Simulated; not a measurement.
## Charge state −1 of In_Ga in Ga2O3 (R-3c)

Wanted: the geometry of In_Ga at charge −1 in Ga2O3 (R-3c), and the states that it brings. We take a cell of 80 host atoms with 1 Ga taken out and 1 In put in.

Program: an electronic-structure code. Level of theory: plane-wave PAW DFT, PBEsol; relaxation and single points of a defect supercell at fixed charge in a uniform background. Results are calculated unless marked as measured.

**1. Set-up**

The cell holds 80 atoms: 31 Ga, 48 O and 1 In. Cell: a = 10.665 Å, b = 10.665 Å, c = 10.665 Å, α = 55.9°, β = 55.9°, γ = 55.9°. It derives from Ga2O3 (space group R-3c). Nearest the centre at fractional (0.572, 0.572, 0.572): In73 at 0.00 Å, O57 at 1.93 Å, O35 at 1.93 Å, O66 at 1.93 Å, O68 at 2.08 Å, O39 at 2.08 Å, O60 at 2.08 Å, Ga74 at 2.84 Å. The cell carries charge −1.

Structure file:

```xyz
80
Lattice="5.0010 2.8873 8.9658 -5.0010 2.8873 8.9658 0.0000 -5.7747 8.9658" Properties=species:S:1:pos:R:3 pbc="T T T"
Ga    0.0000    0.0000   11.5084
Ga    0.0000    0.0000    8.6647
Ga    0.0000    0.0000    1.9403
Ga    0.0000    0.0000    4.7840
O     0.7571    1.5760    5.6036
O     0.9863   -1.4437    5.6036
O    -1.7434   -0.1323    5.6036
O    -0.7571   -1.5760    7.8451
O     1.7434    0.1323    7.8451
O    -0.9863    1.4437    7.8451
Ga    0.0000   -2.8873   15.9913
Ga    0.0000   -2.8873   13.1476
Ga    0.0000   -2.8873    6.4232
Ga    0.0000   -2.8873    9.2670
O     0.7571   -1.3114   10.0866
O     0.9863   -4.3310   10.0866
O    -1.7434   -3.0197   10.0866
O    -0.7571   -4.4633   12.3280
O     1.7434   -2.7550   12.3280
O    -0.9863   -1.4437   12.3280
Ga   -2.5005    1.4437   15.9913
Ga   -2.5005    1.4437   13.1476
Ga   -2.5005    1.4437    6.4232
Ga   -2.5005    1.4437    9.2670
O    -1.7434    3.0197   10.0866
O    -1.5142    0.0000   10.0866
O    -4.2439    1.3114   10.0866
O    -3.2576   -0.1323   12.3280
O    -0.7571    1.5760   12.3280
O    -3.4868    2.8873   12.3280
Ga   -2.5005   -1.4437   20.4742
Ga   -2.5005   -1.4437   17.6305
Ga   -2.5005   -1.4437   10.9061
Ga   -2.5005   -1.4437   13.7499
O    -1.7434    0.1323   14.5695
O    -1.5142   -2.8873   14.5695
O    -4.2439   -1.5760   14.5695
O    -3.2576   -3.0197   16.8109
O    -0.7571   -1.3114   16.8109
O    -3.4868    0.0000   16.8109
Ga    2.5005    1.4437   15.9913
Ga    2.5005    1.4437   13.1476
Ga    2.5005    1.4437    6.4232
Ga    2.5005    1.4437    9.2670
O     3.2576    3.0197   10.0866
O     3.4868    0.0000   10.0866
O     0.7571    1.3114   10.0866
O     1.7434   -0.1323   12.3280
O     4.2439    1.5760   12.3280
O     1.5142    2.8873   12.3280
Ga    2.5005   -1.4437   20.4742
Ga    2.5005   -1.4437   17.6305
Ga    2.5005   -1.4437   10.9061
Ga    2.5005   -1.4437   13.7499
O     3.2576    0.1323   14.5695
O     3.4868   -2.8873   14.5695
O     0.7571   -1.5760   14.5695
O     1.7434   -3.0197   16.8109
O     4.2439   -1.3114   16.8109
O     1.5142    0.0000   16.8109
Ga    0.0000    2.8873   20.4742
Ga    0.0000    2.8873   17.6305
Ga    0.0000    2.8873   10.9061
Ga    0.0000    2.8873   13.7499
O     0.7571    4.4633   14.5695
O     0.9863    1.4437   14.5695
O    -1.7434    2.7550   14.5695
O    -0.7571    1.3114   16.8109
O     1.7434    3.0197   16.8109
O    -0.9863    4.3310   16.8109
Ga    0.0000    0.0000   24.9572
Ga    0.0000    0.0000   22.1134
In    0.0000    0.0000   15.3891
Ga    0.0000    0.0000   18.2328
O     0.7571    1.5760   19.0524
O     0.9863   -1.4437   19.0524
O    -1.7434   -0.1323   19.0524
O    -0.7571   -1.5760   21.2938
O     1.7434    0.1323   21.2938
O    -0.9863    1.4437   21.2938
```

Screening for the image-charge correction: ε∞ = (4.48, 4.48, 4.34), ε0 = (13.08, 13.08, 18.82), from a response run on this crystal (DFPT, PBEsol) at that run's own cell.

The cell's shortest repeat is 10.0 Å.

The total moment is held at 1 μB.

**2. Geometry, PBEsol**

Random displacements of about 0.05 Å break the site symmetry at the start, so that the relaxation can reach a distorted minimum if there is one. Forces are taken at one point at (¼, ¼, ¼). The cell holds 1 electron more than the neutral one, with a uniform background that keeps it neutral on the whole. The electron count is odd, so at least one spin is unpaired; this run locks the moment at 1 μB.

qm1_M1.relax/input.yaml

```yaml
crystal:
  lattice:
    - [2.50051634, 1.4436738, 4.48291352]
    - [-2.50051634, 1.4436738, 4.48291352]
    - [0.0, -2.88734754, 4.48291354]
  atoms:
    - { symbol: Ga, position: [0.85572467, 0.85572467, 0.85572467] }
    - { symbol: Ga, position: [0.64427533, 0.64427533, 0.64427533] }
    - { symbol: Ga, position: [0.14427533, 0.14427533, 0.14427533] }
    - { symbol: Ga, position: [0.35572467, 0.35572467, 0.35572467] }
    - { symbol: O, position: [0.75, 0.4472156, 0.0527844] }
    - { symbol: O, position: [0.4472156, 0.0527844, 0.75] }
    - { symbol: O, position: [0.0527844, 0.75, 0.4472156] }
    - { symbol: O, position: [0.25, 0.5527844, 0.9472156] }
    - { symbol: O, position: [0.9472156, 0.25, 0.5527844] }
    - { symbol: O, position: [0.5527844, 0.9472156, 0.25] }
  supercell: [2, 2, 2]
  defects: [{ substitution: { at: 72, symbol: In } }]
total_charge: -1
basis:
  ecutwfc: 420
  xc_grid: 2
hamiltonian:
  xc: pbesol
  pseudopotentials: { kind: paw, paw: { folder: soft_1 }, xc_functional: pbe }
kpoints:
  mp_grid: { grid: [1, 1, 1], shift: [0.25, 0.25, 0.25] }
magnetization:
  spin_polarized: true
  initial_magnetization: 1
  spin_locking: { lock_magnetization: hard }
scf:
  occupations: { method: fixed }
  max_iter: 60
output:
  forces: true
  charged_corrections:
    epsilon: [4.48, 4.48, 4.34]
    static_epsilon: [13.08, 13.08, 18.82]
relax:
  f_tol: 0.02
  max_steps: 80
  random_displacement: { amplitude: 0.05, seed: 1023 }
checkpoint:
  write: "../qm1_M1.relax.run"
  compress: false
  write_wavefunctions: true
  write_every: 100000
```

Launch:

```bash
$ dft run input.yaml --threads 4 --pin off --max-ram 15073MiB --backend cpu --events-out ev --progress --plain --runs-dir out
```

Numbers of over 12 decimals in the logs are rounded to 6 here.

The program printed:

```text
[... repeated set-up lines and file paths are left out, and long positions are rounded to six places ...]
Engine: dft, aarch64-unknown-linux-gnu
Pseudopotentials: kind: paw
Pseudopotential: Ga, paw, valence charge 13, recommended cutoff 420 eV (normal), soft_1/Ga.paw
Pseudopotential: O, paw, valence charge 6, recommended cutoff 420 eV (normal), soft_1/O.paw
Pseudopotential: In, paw, valence charge 13, recommended cutoff 420 eV (normal), soft_1/In.paw
Functional definition: PBEsol
  exchange = pbesol_x
  correlation = pbesol_c
Crystal: 80 atoms, lattice volume = 776.784 Å³
Basis set: ecut = 420 eV, 15215 PW (Γ), exchange–correlation on 144×144×144 points (8 copies of the dense FFT grid, shifted against one another)
Bands: 433, of which v1, the nominal top of the filled ones, is band 353 counted from 1 (352 counted from 0)
Symmetry: 1 space group operations
k-points: 1
Non-local potential: Ga, projectors of the file, l = 0: 2, l = 1: 2, l = 2: 3, l = 3: 1
Non-local potential: O, projectors of the file, l = 0: 2, l = 1: 2, l = 2: 1
Non-local potential: In, projectors of the file, l = 0: 2, l = 1: 2, l = 2: 2, l = 3: 1
PAW form: soft (Blöchl's): semilocal exchange-correlation on the pseudo side does not see the compensation charge
PAW frozen core: Ga, regenerated for the run's functional, and the local potential with it (the file was generated under x = pbe(κ = 0.804, μ = 0.219515), c = pbe(β = 0.066725))
PAW frozen core: O, regenerated for the run's functional, and the local potential with it (the file was generated under x = pbe(κ = 0.804, μ = 0.219515), c = pbe(β = 0.066725))
PAW frozen core: In, regenerated for the run's functional, and the local potential with it (the file was generated under x = pbe(κ = 0.804, μ = 0.219515), c = pbe(β = 0.066725))
PAW one-centre angular grid: Ga, 590 points (default); XC on 64 Gauss nodes
PAW one-centre angular grid: O, 110 points (default); XC on 64 Gauss nodes
PAW one-centre angular grid: In, 590 points (default); XC on 64 Gauss nodes
Initial density: superposition of atomic densities (chi_scale 0.1, normalization cell, long waves kept (reshape's long-wave potential 0.09 eV rms))
Starting moments: Σ|m| = 1 μB on 80 of 80 sites
Initial wavefunctions: pseudopotential atomic-orbital guess
Functional: x = pbesol(κ = 0.804, μ = 0.123457), c = pbesol(β = 0.046)
SCF iter   1: F=—  HF=-148513.486691 eV  |F-HF|=—  |Δ(HF+E_count)|=         —  Δρ=5.81e-2 (↑5.50e-2 ↓5.81e-2)  dr2=4.23e1  dr2_m=1.93e-2  M=1.000 μB ∫|m|=1.098 μB  β_m=0.30  ethr=3.10e-3  ⟨swp⟩=4.0  Hψ=2370  notcnv=0  defer=152
preconditioner: auto → Resta (q_TF=auto, 2.685 Å⁻¹)  ε∞=4.5  [insulator: Δε(μ)=1.778 eV  Ē_g=18.962 eV  n_scr=276 (ndim 8)  ℏωp=35.4 eV  f_vac=0.000  ε∞_Penn≈4.5]
spin=Collinear: Resta preconditioning applied to the charge; magnetization (m = ρ↑ − ρ↓) channel mixes plain (no charge-response kernel on spin).
SCF iter   2: F=—  HF=-148506.489412 eV  |F-HF|=—  |Δ(HF+E_count)|=    7.00e0  Δρ=3.93e-2 (↑3.70e-2 ↓3.93e-2)  dr2=1.95e1  dr2_m=9.91e-3  M=1.000 μB ∫|m|=1.105 μB  β_m=0.61  ethr=3.10e-3  ⟨swp⟩=3.0  Hψ=1268  notcnv=0  defer=155
SCF iter   3: F=—  HF=-148499.929100 eV  |F-HF|=—  |Δ(HF+E_count)|=    6.56e0  Δρ=6.74e-3 (↑6.50e-3 ↓6.74e-3)  dr2=9.28e-1  dr2_m=1.83e-4  M=1.000 μB ∫|m|=1.133 μB  β_m=0.58  ethr=2.76e-3  ⟨swp⟩=2.5  Hψ=1025  notcnv=0  defer=155
SCF iter   4: F=—  HF=-148499.632750 eV  |F-HF|=—  |Δ(HF+E_count)|=   2.96e-1  Δρ=2.07e-3 (↑2.07e-3 ↓2.06e-3)  dr2=1.20e-1  dr2_m=1.59e-5  M=1.000 μB ∫|m|=1.139 μB  β_m=0.74  ethr=1.32e-4  ⟨swp⟩=2.0  Hψ=1555  notcnv=0  defer=157
SCF iter   5: F=—  HF=-148499.713479 eV  |F-HF|=—  |Δ(HF+E_count)|=   8.07e-2  Δρ=1.19e-3 (↑1.19e-3 ↓1.17e-3)  dr2=3.17e-2  dr2_m=2.13e-6  M=1.000 μB ∫|m|=1.140 μB  β_m=0.84  ethr=1.70e-5  ⟨swp⟩=2.5  Hψ=1418  notcnv=0  defer=157
SCF iter   6: F=—  HF=-148499.721675 eV  |F-HF|=—  |Δ(HF+E_count)|=   8.20e-3  Δρ=2.04e-4 (↑2.01e-4 ↓2.04e-4)  dr2=1.23e-3  dr2_m=6.89e-8  M=1.000 μB ∫|m|=1.141 μB  β_m=0.90  ethr=4.50e-6  ⟨swp⟩=2.0  Hψ=1327  notcnv=0  defer=157
SCF iter   7: F=—  HF=-148499.721806 eV  |F-HF|=—  |Δ(HF+E_count)|=   1.31e-4  Δρ=1.08e-4 (↑1.08e-4 ↓1.08e-4)  dr2=3.04e-4  dr2_m=8.03e-9  M=1.000 μB ∫|m|=1.141 μB  β_m=0.85  ethr=1.74e-7  ⟨swp⟩=2.0  Hψ=1466  notcnv=0  defer=155
SCF iter   8: F=—  HF=-148499.721829 eV  |F-HF|=—  |Δ(HF+E_count)|=   2.32e-5  Δρ=5.92e-5 (↑5.92e-5 ↓5.92e-5)  dr2=8.80e-5  dr2_m=5.09e-9  M=1.000 μB ∫|m|=1.141 μB  β_m=0.76  ethr=4.31e-8  ⟨swp⟩=2.0  Hψ=1419  notcnv=0  defer=154
SCF iter   9: F=-148499.721823 eV  HF=-148499.721821 eV  |F-HF|=1.89e-6  |Δ(HF+E_count)|=   8.58e-6  Δρ=1.16e-5 (↑1.15e-5 ↓1.16e-5)  dr2=4.32e-6  dr2_m=8.78e-10  M=1.000 μB ∫|m|=1.141 μB  ethr=1.42e-9  ⟨swp⟩=2.0  Hψ=2848  notcnv=0
SCF 1 converged in 9 iterations: F = -148499.721823 eV  dr2 = 4.32e-6
  greatest PAW one-centre occupation: 0.998 electrons in one spin orbital (limit 2), on the Ga atom at site 60 (counted from 0), in its partial waves of l = 2
relax step   1: F+E_penalty+E_count = -148499.72182252 eV  Δ(F+E_penalty+E_count) = +0.000e0 eV  max|allowed force component| = 3.683e0 eV/Å  Δτ_max = 0.0000 Å  (9 SCF iters, dr2 threshold 1.00e-5 eV, accepted)
[... the SCF cycles and remarks between the steps are left out from here to the last step ...]
relax step   2: F+E_penalty+E_count = -148501.85271142 eV  Δ(F+E_penalty+E_count) = -2.131e0 eV  max|allowed force component| = 8.425e-1 eV/Å  Δτ_max = 0.1342 Å  (6 SCF iters, dr2 threshold 1.00e-4 eV, accepted)
relax step   3: F+E_penalty+E_count = -148502.48027139 eV  Δ(F+E_penalty+E_count) = -6.276e-1 eV  max|allowed force component| = 1.757e-1 eV/Å  Δτ_max = 0.0748 Å  (6 SCF iters, dr2 threshold 4.44e-5 eV, accepted)
relax step   4: F+E_penalty+E_count = -148502.48962818 eV  Δ(F+E_penalty+E_count) = -9.357e-3 eV  max|allowed force component| = 2.101e-2 eV/Å  Δτ_max = 0.0128 Å  (6 SCF iters, dr2 threshold 1.93e-6 eV, accepted)
SCF iter   1: F=—  HF=-148502.490818 eV  |F-HF|=—  |Δ(HF+E_count)|=         —  Δρ=1.76e-4 (↑1.66e-4 ↓1.76e-4)  dr2=3.06e-4  dr2_m=3.02e-7  M=1.000 μB ∫|m|=1.140 μB  β_m=0.30  ethr=4.39e-7  ⟨swp⟩=4.0  Hψ=1945  notcnv=0  defer=157
SCF iter   2: F=—  HF=-148502.490761 eV  |F-HF|=—  |Δ(HF+E_count)|=   5.73e-5  Δρ=1.22e-4 (↑1.15e-4 ↓1.22e-4)  dr2=1.46e-4  dr2_m=1.55e-7  M=1.000 μB ∫|m|=1.140 μB  β_m=0.62  ethr=4.34e-8  ⟨swp⟩=1.0  Hψ=942  notcnv=0  defer=152
SCF iter   3: F=—  HF=-148502.490706 eV  |F-HF|=—  |Δ(HF+E_count)|=   5.43e-5  Δρ=1.05e-5 (↑1.04e-5 ↓1.05e-5)  dr2=2.95e-6  dr2_m=1.67e-9  M=1.000 μB ∫|m|=1.140 μB  β_m=0.70  ethr=2.07e-8  ⟨swp⟩=2.5  Hψ=1232  notcnv=0  defer=152
SCF iter   4: F=—  HF=-148502.489880 eV  |F-HF|=—  |Δ(HF+E_count)|=   8.26e-4  Δρ=5.61e-6 (↑5.56e-6 ↓5.61e-6)  dr2=9.48e-7  dr2_m=4.96e-10  M=1.000 μB ∫|m|=1.140 μB  β_m=0.79  ethr=4.19e-10  ⟨swp⟩=2.0  Hψ=1415  notcnv=0  defer=152
SCF iter   5: F=-148502.489880 eV  HF=-148502.489880 eV  |F-HF|=2.41e-8  |Δ(HF+E_count)|=   1.08e-8  Δρ=1.39e-6 (↑1.36e-6 ↓1.39e-6)  dr2=5.47e-8  dr2_m=3.13e-11  M=1.000 μB ∫|m|=1.140 μB  ethr=1.42e-11  ⟨swp⟩=2.0  Hψ=2897  notcnv=0
SCF 5 converged in 5 iterations: F = -148502.489880 eV  dr2 = 5.47e-8
relax step   5: F+E_penalty+E_count = -148502.48988013 eV  Δ(F+E_penalty+E_count) = -2.519e-4 eV  max|allowed force component| = 1.666e-3 eV/Å  Δτ_max = 0.0022 Å  (5 SCF iters, accepted)
NSCF: frozen V_eff on 1 k-points
the band table was solved once a step of the walk had ended and its energy, with any forces and stress, was formed, with the checks that follow a solve (3285 applications of the Hamiltonian). They found nothing against the state; [...]
SCF converged after 5 iterations
Magnetization: 1.0000 μB (353.0000 up, 352.0000 down)
Absolute magnetization: 1.0232 μB (∫|ρ↑−ρ↓|, with the PAW one-centre terms)
Spin contamination: 0.0000 ħ² per cell (⟨S²⟩ above its minimum at these occupations)
Per-site moments (μB) at R_I (Å): [(0.00554707, 0.796401), (0.00517635, 0.793832), (0.00538796, 0.794679), [... 77 left out ...]
Free energy (F): -148502.489880 eV
Harris-Foulkes:  -148502.489880 eV  (|F-HF|=2.41e-8)
Internal energy: -148502.489880 eV  (E = F + TS)
E sigma→0 (E₀):  -148502.489880 eV
Fermi energy:    12.233733 (↑ 12.233733, ↓ 9.044725) eV
--- Per-component energies (eV) ---
  E_band       = 52.791810
  E_kinetic    = 11849.917451
  E_local      = -50952.161641  (includes V_loc(G=0)·N_el)
  E_nonlocal   = 202.103998
  E_hartree    = 30322.729180
  E_xc         = -5467.055953
  E_vxc        = -6174.649947  (∫ρ·V_xc dr)
  E_paw        = -72503.722790  (= ΣΔE_a)
  E_vpaw       = -15517.909584  (= ΣTr[D̂ρ^β])
  E_aug_tail   = 0.031882  (compensation charges beyond the density's cutoff)
  E_ewald      = -61983.014083
  E_core_change = 28.682076  (= ΣΔE_core)
  E_smearing   = -0.000000  (= −TS)
  E_closure    = -0.000000  (closes the sum)
  E_deformation_potential = -18.683710  (in the stress; not in F)
  Σ components = -148502.489880   (vs F -148502.489880, Δ=0.00e0)
--- Forces (eV/Å), atoms counted from 1 ---
  atom   1  Ga    -0.00023426    -0.00031447     0.00076885
  atom   2  Ga    -0.00020218     0.00018410    -0.00019954
  [... 8 atoms left out ...]
  atom  11  Ga    -0.00017592    -0.00082891     0.00025510
  [... 23 atoms left out ...]
  atom  35  O     -0.00115658     0.00007011    -0.00035282
  [... 3 atoms left out ...]
  atom  39  O      0.00033452     0.00032255    -0.00071316
  [... 1 atom left out ...]
  atom  41  Ga     0.00075480    -0.00001638     0.00033884
  [... 15 atoms left out ...]
  atom  57  O     -0.00057154    -0.00041455     0.00033712
  [... 2 atoms left out ...]
  atom  60  O     -0.00043981    -0.00040347    -0.00057696
  [... 5 atoms left out ...]
  atom  66  O      0.00119977     0.00037448    -0.00023978
  [... 1 atom left out ...]
  atom  68  O     -0.00021788    -0.00066304    -0.00060515
  [... 4 atoms left out ...]
  atom  73  In    -0.00013235     0.00051757    -0.00039066
  atom  74  Ga    -0.00003055    -0.00001318     0.00097375
  [... 6 atoms left out ...]
  max |Σ_I F_I| component: 1.31e-4 eV/Å
--- Charged-cell corrections in eV (Makov–Payne, q = -1.000 e, ε = [13.080, 13.080, 18.820]) ---
  F (periodic)     = -148502.489880  (uncorrected; the corrections below are reported, never added to it)
  E_corr1          = +0.153049  (monopole, q²α_M/2ε̄L, of the cell on which ε is isotropic)
  F Makov-Payne    = -148502.336831  (F + E_corr1; no measured alignment; for a localised charge, not one spread in a band: unchecked)
  no potential alignment in this run, which stands beside a crystal: run the host's input off dft write-host-input, and read the two finished runs by dft place-levels (neither reads a slab, a wire or a sheet, whose cell leaves a vacuum)
--- Band table (eV) ---
  k-point 0 ↑: bands = ["-9.7903", "-9.3222", "-8.9913", "-8.9829", [... 425 left out ...] "20.7923", "20.8245", "20.8325", "21.0878"]
  k-point 0 ↓: bands = ["-9.7748", "-9.3069", "-8.9765", "-8.9683", [... 425 left out ...] "20.8218", "20.8543", "20.8616", "21.1189"]
--- Relaxed structure (5 steps of the walk, 5 accepted, 0 SCFs on fresh bases) ---
  F+E_penalty+E_count = -148502.48988013 eV   max|allowed force component| = 1.666e-3 eV/Å
  atoms:
    - { symbol: Ga, position: [0.427869, 0.428296, 0.428155] }
    - { symbol: Ga, position: [0.322529, 0.322949, 0.322832] }
    [... 8 atoms left out ...]
    - { symbol: Ga, position: [0.426339, 0.425016, 0.933708] }
    [... 23 atoms left out ...]
    - { symbol: O, position: [0.357856, 0.738453, 0.524630] }
    [... 3 atoms left out ...]
    - { symbol: O, position: [0.472113, 0.623177, 0.785726] }
    [... 1 atom left out ...]
    - { symbol: Ga, position: [0.933405, 0.426769, 0.424878] }
    [... 15 atoms left out ...]
    - { symbol: O, position: [0.524343, 0.358262, 0.738330] }
    [... 2 atoms left out ...]
    - { symbol: O, position: [0.785431, 0.472541, 0.623042] }
    [... 5 atoms left out ...]
    - { symbol: O, position: [0.738020, 0.524766, 0.358147] }
    [... 1 atom left out ...]
    - { symbol: O, position: [0.622759, 0.785849, 0.472406] }
    [... 4 atoms left out ...]
    - { symbol: In, position: [0.568764, 0.569181, 0.569070] }
    - { symbol: Ga, position: [0.677966, 0.678393, 0.678250] }
    [... 6 atoms left out ...]
```

Elapsed: 3.3 min, on 4 threads of Arm Neoverse V1, shared host; peak memory 4 GiB.

The steps of the relaxation:

```tsv
step	energy less that of the first step (eV)	largest force component (eV/Å)
1	0.0000	3.6832
2	-2.1309	0.8425
3	-2.7584	0.1757
4	-2.7678	0.0210
5	-2.7681	0.0017
```

The atoms that moved most (Å, from the sites as typed, ahead of the random displacement, the mean shift of all atoms taken out):

```tsv
atom	dx	dy	dz	length
O57	0.076	-0.139	-0.038	0.163
O66	0.082	0.135	-0.038	0.162
O35	-0.158	0.004	-0.038	0.162
In73	0.000	0.000	-0.086	0.086
O60	0.053	0.035	0.052	0.082
O39	0.004	-0.063	0.052	0.082
O68	-0.056	0.028	0.052	0.082
Ga54	0.043	-0.012	-0.025	0.051
```

The largest force component ends at 0.0017 eV/Å, within the tolerance of 0.02 eV/Å. The energy fell by 2.77 eV, counted from the randomly displaced start.

Neighbours of In73 at the end:

```tsv
atom	distance (Å)
O57	2.056
O66	2.056
O35	2.056
O60	2.211
O39	2.211
O68	2.211
Ga74	2.937
Ga11	3.015
Ga41	3.016
Ga21	3.016
```

(Part 1 of 2 ends here.)

[Logs are printed without paths, hosts, clocks, repeated set-up lines and the standing remarks that a program may print on its own settings, such as how far it seeks lower states.]

[Hosts, paths, dates, database ids (printed as entryN), source tags and the programs' standing remarks are cut or masked in the printed files.]

[A defect's name tells the site on which it was built; relaxed atoms can leave that site.]

[For some hosts the program warned that the k-mesh of the response run may be too coarse for force constants and the static dielectric constant; such warnings are not shown here.]
